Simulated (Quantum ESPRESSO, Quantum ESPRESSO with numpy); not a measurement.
# GaN: gap against imposed strain, fitted and tested on a withheld row

System: GaN, 1 Ga and 1 N in the cell. From the study “GaN under uniaxial strain along [110]”.

Method: DFT PBE, scalar-relativistic, plane waves, PseudoDojo norm-conserving pseudopotentials, table sr-pbe-0.4.1-standard (Quantum ESPRESSO 7.5). Settings shared by all rows: cutoff 84 Ry, 8×8×8 k-mesh. Under compression the gap changes by -18 meV for each per cent of compression (line through 5 points, worst residual 2 meV). Under tension the gap changes by -67 meV for each per cent of tension (line through 5 points, worst residual 0 meV). The strain splits the valence top: the next level lies 59 meV below it at -1 % and 21 meV below it at +1 %. Without spin–orbit coupling, spacings that are not well above its splitting, and the hole masses, are not those of the real crystal. Semilocal functionals usually give gaps that are too small, and light masses that are too light along with them. Spin–orbit coupling is left out, which can shift and split bands of the heavier elements.

Strain along [110] imposed, the two axes across it free; first free axis [1-10], second [001].

The table, with one value held back:

```
imposed strain  gap (eV)
         -0.02    1.5378
        -0.015    1.5496
         -0.01    1.5595
        -0.005    1.5677
             0    1.5748
         0.005    1.5409
          0.01         ?
         0.015    1.4736
          0.02    1.4398
```

Choose a law, fit it, and give the withheld gap (imposed strain = 0.01).

**Law.** Strain of this kind splits degenerate edges, and another branch bounds the gap on each side of zero, so two straight lines meet in a kink at x = 0, where x is the imposed strain. In symbols, E_g = c0 + c1 min(x, 0) + c2 max(x, 0), with gap in eV.

**Fit.** Least squares on 8 rows gives c0 = 1.57589, c1 = 1.81456 and c2 = -6.81698.

```
imposed strain  computed      fit  computed − fit
         -0.02    1.5378  1.53960        -0.00180
        -0.015    1.5496  1.54867         0.00093
         -0.01    1.5595  1.55774         0.00176
        -0.005    1.5677  1.56682         0.00088
             0    1.5748  1.57589        -0.00109
         0.005    1.5409  1.54181        -0.00091
         0.015    1.4736  1.47364        -0.00004
          0.02    1.4398  1.43955         0.00025
```

The gap moves by -18.1 meV for each per cent of compression and by -68.2 meV for each per cent of tension.

**Prediction.** At imposed strain = 0.01 the law predicts 1.50772 eV. The computed value is 1.5073 eV, 0.00042 below the prediction (under 0.1 % of it). The row lies between fitted rows, so this is an interpolation. The miss is smaller than the rms residual of the fit, 0.00112.

Measured cost of this study's runs, whether or not they are used above (Quantum ESPRESSO's pw.x, PBE, GaN, 2 atoms, cutoff 84 Ry), all on 4 MPI ranks of Arm Neoverse V2, shared host:

| run | k-mesh | dense mesh | runs | wall time |
| --- | --- | --- | --- | --- |
| SCF | 8×8×8 | – | 3 | 3.4 to 4.8 s each |
| cell relaxation | 8×8×8 | – | 1 | 15 s |
| states at fixed density | 16×16×16 | 16×16×16 | 1 | 9.5 s |
| bands at fixed density | – | – | 18 | 3.9 to 9.8 s each |
| relaxation of atoms | 8×8×8 | – | 18 | 19 to 28 s each |
| states at fixed density | 8×8×8 | 8×8×8 | 8 | 6.6 to 7.2 s each |

Each time is that of one step. Some steps read the files of earlier runs, which need not all be listed here.

[Launcher and loader lines and one remark on files are left out of these logs.]

[Logs are printed without paths, hosts, clocks, repeated set-up lines and the standing remarks that a program may print on its own settings, such as how far it seeks lower states.]

[Hosts, paths, dates, database ids (printed as entryN), source tags and the programs' standing remarks are cut or masked in the printed files.]
